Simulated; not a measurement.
# NiAgO2: which magnetic order is lowest, part 3 of 3

A self-consistent run ends on one state, which hangs on the start. Several orders of NiAgO2 are therefore started and their energies compared.

Plane-wave spin-polarised DFT; first run at PBEsol with U = 6 eV on Ni d; each input names its own settings.

So far, largest site moment (μB): step 2 (start 1: ferro ++) 1.39; step 3 (run 2 (antiferro +−)) 1.39; step 4 (order 3, typed as antiferro q=(0,1/2,1/2) +−+−) 1.4; step 5 (start 4: antiferro q=(0,1/2,0) +−+−) 1.40; step 6 (start 5: antiferro q=(0,0,1/2) +−+−) 1.39.

### 7. Run 6 (antiferro q=(0,1/2,0) +−−+)

Level of this step: PBEsol with U = 6 eV on Ni d; plane-wave spin-polarised DFT, collinear, default PAW files, self-consistent single point.

To compare like with like, the orbital state of the lowest run so far is carried over.

The cell is doubled to 16 atoms to hold this order.

File input.yaml:

```yaml
crystal:
  lattice:
    - [2.9991629743, 0.0, 0.0]
    - [-2.9991629742, 5.1947026516, 0.0]
    - [0.0, 0.0, 12.315127]
  atoms:
    - { symbol: Ni, position: [0.0, 0.0, 0.5], spin: 2.0 }
    - { symbol: Ni, position: [0.0, 0.5, 0.5], spin: -2.0 }
    - { symbol: Ni, position: [0.0, 0.0, 0.0], spin: -2.0 }
    - { symbol: Ni, position: [0.0, 0.5, 0.0], spin: 2.0 }
    - { symbol: Ag, position: [0.66666667, 0.166666665, 0.75] }
    - { symbol: Ag, position: [0.66666667, 0.666666665, 0.75] }
    - { symbol: Ag, position: [0.33333333, 0.333333335, 0.25] }
    - { symbol: Ag, position: [0.33333333, 0.833333335, 0.25] }
    - { symbol: O, position: [0.33333333, 0.333333335, 0.418062] }
    - { symbol: O, position: [0.33333333, 0.833333335, 0.418062] }
    - { symbol: O, position: [0.66666667, 0.166666665, 0.918062] }
    - { symbol: O, position: [0.66666667, 0.666666665, 0.918062] }
    - { symbol: O, position: [0.66666667, 0.166666665, 0.581938] }
    - { symbol: O, position: [0.66666667, 0.666666665, 0.581938] }
    - { symbol: O, position: [0.33333333, 0.333333335, 0.081938] }
    - { symbol: O, position: [0.33333333, 0.833333335, 0.081938] }
magnetization:
  spin_polarized: true
kpoints:
  mp_grid: { grid: [12, 6, 4] }
hamiltonian:
  xc: pbesol
  hubbard:
    occupation_matrices:
      a0_more:
        matrix:
          - [0.9956, 0.0, 0.0, 0.0, 0.0]
          - [0.0, 0.9486, 0.0, 0.0, 0.0367]
          - [0.0, 0.0, 0.9486, 0.0367, 0.0]
          - [0.0, 0.0, 0.0367, 0.9649, 0.0]
          - [0.0, 0.0367, 0.0, 0.0, 0.9649]
      a0_less:
        matrix:
          - [0.995, 0.0, 0.0, 0.0, 0.0]
          - [0.0, 0.4976, 0.0, 0.0, 0.3792]
          - [0.0, 0.0, 0.4976, 0.3792, 0.0]
          - [0.0, 0.0, 0.3792, 0.7078, 0.0]
          - [0.0, 0.3792, 0.0, 0.0, 0.7078]
      a1_more:
        matrix:
          - [0.9956, 0.0, 0.0, 0.0, 0.0]
          - [0.0, 0.9486, 0.0, 0.0, -0.0367]
          - [0.0, 0.0, 0.9486, -0.0367, 0.0]
          - [0.0, 0.0, -0.0367, 0.9649, 0.0]
          - [0.0, -0.0367, 0.0, 0.0, 0.9649]
      a1_less:
        matrix:
          - [0.995, 0.0, 0.0, 0.0, 0.0]
          - [0.0, 0.4976, 0.0, 0.0, -0.3792]
          - [0.0, 0.0, 0.4976, -0.3792, 0.0]
          - [0.0, 0.0, -0.3792, 0.7078, 0.0]
          - [0.0, -0.3792, 0.0, 0.0, 0.7078]
    sites:
      - { site: 0, l: d, u_eff: 6.0, starting_ns: [{ spin: up, occupation_matrix: a0_more }, { spin: down, occupation_matrix: a0_less }] }
      - { site: 1, l: d, u_eff: 6.0, starting_ns: [{ spin: up, occupation_matrix: a0_less }, { spin: down, occupation_matrix: a0_more }] }
      - { site: 2, l: d, u_eff: 6.0, starting_ns: [{ spin: up, occupation_matrix: a1_less }, { spin: down, occupation_matrix: a1_more }] }
      - { site: 3, l: d, u_eff: 6.0, starting_ns: [{ spin: up, occupation_matrix: a1_more }, { spin: down, occupation_matrix: a1_less }] }
scf:
  occupations: { method: fermi_dirac, width: 0.1 }
  lower_state_search: "off"
checkpoint:
  write: ground.run
  compress: false
  write_wavefunctions: false
  write_every: 100000
```

Command:

```sh
dft run input.yaml --threads 8 --pin off --max-ram 15360MiB --backend cpu --events-out ev --progress --plain --runs-dir out
```

Numbers of over 12 decimals in the logs are rounded to 6 here.

The program printed:

```text
[...]
Crystal: 16 atoms, lattice volume = 191.867 Å³
Basis set: ecut = 420 eV, 3695 PW (Γ)
Bands: 123, of which v1, the nominal top of the filled ones, is band 98 counted from 1 (97 counted from 0)
Symmetry: 8 space group operations
[...]
k-points: 75 of 288
[...]
Starting moments: Σ|m| = 8 μB on 4 of 16 sites
[...]
Free energy (F): -57775.801410 eV
[...]
Internal energy: -57775.567398 eV  (E = F + TS)
E sigma→0 (E₀):  -57775.684404 eV
Entropy (-TS):   -0.234013 eV (-14.626 meV/atom)
Fermi energy:    11.016341 eV
[...]
--- Specified on-site occupations, and those of the state reported ---
  electrons in the specified blocks: 32.9136 specified, 32.9361 found
[...]
Occupation matrices written to <dir>
[key lines of the parts left out:]
SCF converged after 17 iterations
Magnetization: -0.0001 μB (98.0000 up, 98.0000 down)
```

The job ended after 37 s (8 threads of Arm Neoverse V2, shared host; peak memory 3.2 GiB; 4.9 min of CPU time).

The run ends antiferromagnetic, with moments up to 1.40 μB, 11.2 meV an atom above the first run in free energy.

### 8. Ranking

Lowest of the starts tried; no proof of the ground state. Ranking, by row:

```tsv
typed order	final state	order kept	energy over the lowest (meV an atom)	energy (meV a magnetic atom)	largest moment (μB)	net moment (μB a cell)	atoms
ferro ++	ferromagnetic	yes	0	0	1.39	2.014	8
antiferro q=(0,0,1/2) +-+-	antiferromagnetic	yes	1.146	4.582	1.391	0	16
antiferro +-	antiferromagnetic	yes	2.229	8.916	1.393	0	8
antiferro q=(0,1/2,0) +-+-	antiferromagnetic	yes	10.44	41.76	1.401	0	16
antiferro q=(0,1/2,1/2) +-+-	antiferromagnetic	yes	11	43.98	1.4	0	16
antiferro q=(0,1/2,0) +--+	antiferromagnetic	yes	11.21	44.83	1.4	0	16
```

### 9. Against a Heisenberg model

Couplings from a run on the lowest state (constrained moments), the nearest shells, then any above a tenth of the largest J:

```tsv
pair	distance (Å)	mean J (meV)	range within the shell (meV)
Ni–Ni	3.00	3.93	0
Ni–Ni	5.19	0.0543	0
Ni–Ni	6.00	3.93	0
Ni–Ni	6.16	0.534	0
Ni–Ni	6.85	0.0468	0
Ni–Ni	7.94	0.0535	0
Ni–Ni	8.06	0.0409	0
Ni–Ni	8.60	0.254	0
```

With E = −Σ J e·e over ordered pairs, summed pair by pair out to 10.90 Å, the orders cost (meV a magnetic atom):

```tsv
typed order	self-consistent	from the couplings
ferro ++	0.0	0.0
antiferro q=(0,0,1/2) +-+-	4.6	5.0
antiferro +-	8.9	10.1
antiferro q=(0,1/2,0) +-+-	41.8	34.1
antiferro q=(0,1/2,1/2) +-+-	44.0	37.9
antiferro q=(0,1/2,0) +--+	44.8	41.7
```

### 10. Summary of results

```json
{
  "lowest state found": "ferromagnetic (typed ferro ++)",
  "largest site moment in that state": "1.39 μB",
  "net moment a cell in that state": "2.01 μB",
  "next state": "antiferromagnetic, 4.58 meV a magnetic atom higher"
}
```

Of the runs that finished, the ferromagnetic state from the start «ferro ++» lies lowest, with moments up to 1.39 μB, 4.6 meV a magnetic atom below the next, an antiferromagnetic state. The moments on Ni change by no more than 1 % between the orders, so they keep their size. The couplings rank the orders as the self-consistent runs do; the largest miss is 7.65 meV, on an order at 41.8 meV. These are free energies at a smearing of 0.1 eV; extrapolated to zero width the step to the next state is 7.93 meV a magnetic atom.

To bear in mind: The k meshes of the cells are not all equivalent, which blurs small differences. Only free energies at a smearing of 0.1 eV are compared; with states at the Fermi level the differences shift at zero width. Only 6 distinct end states were reached, which is no proof of the ground state: further patterns and wavevectors are not in the ranking. The cell is a computed entry of a database, at its computed volume; whether it is the phase that this substance takes at low temperature was not checked, so the results belong to this structure alone. This state has no gap, for one spin at least. Whether the real crystal is a metal was not checked: correlation or a distortion that this level or cell lacks can open a gap in such compounds, and a U can create order in a metal.

[Logs and program files are shortened in this print: banners, set-up blocks, solver, clock and traceback lines can be left out without a mark of their own.]

[Logs are printed without paths, hosts, clocks, repeated set-up lines and the standing remarks that a program may print on its own settings, such as how far it seeks lower states.]

[Hosts, paths, dates, database ids (printed as entryN), source tags and the programs' standing remarks are cut or masked in the printed files.]

[Where a cell is said to come from a database of computed structures, the database is the Materials Project.]
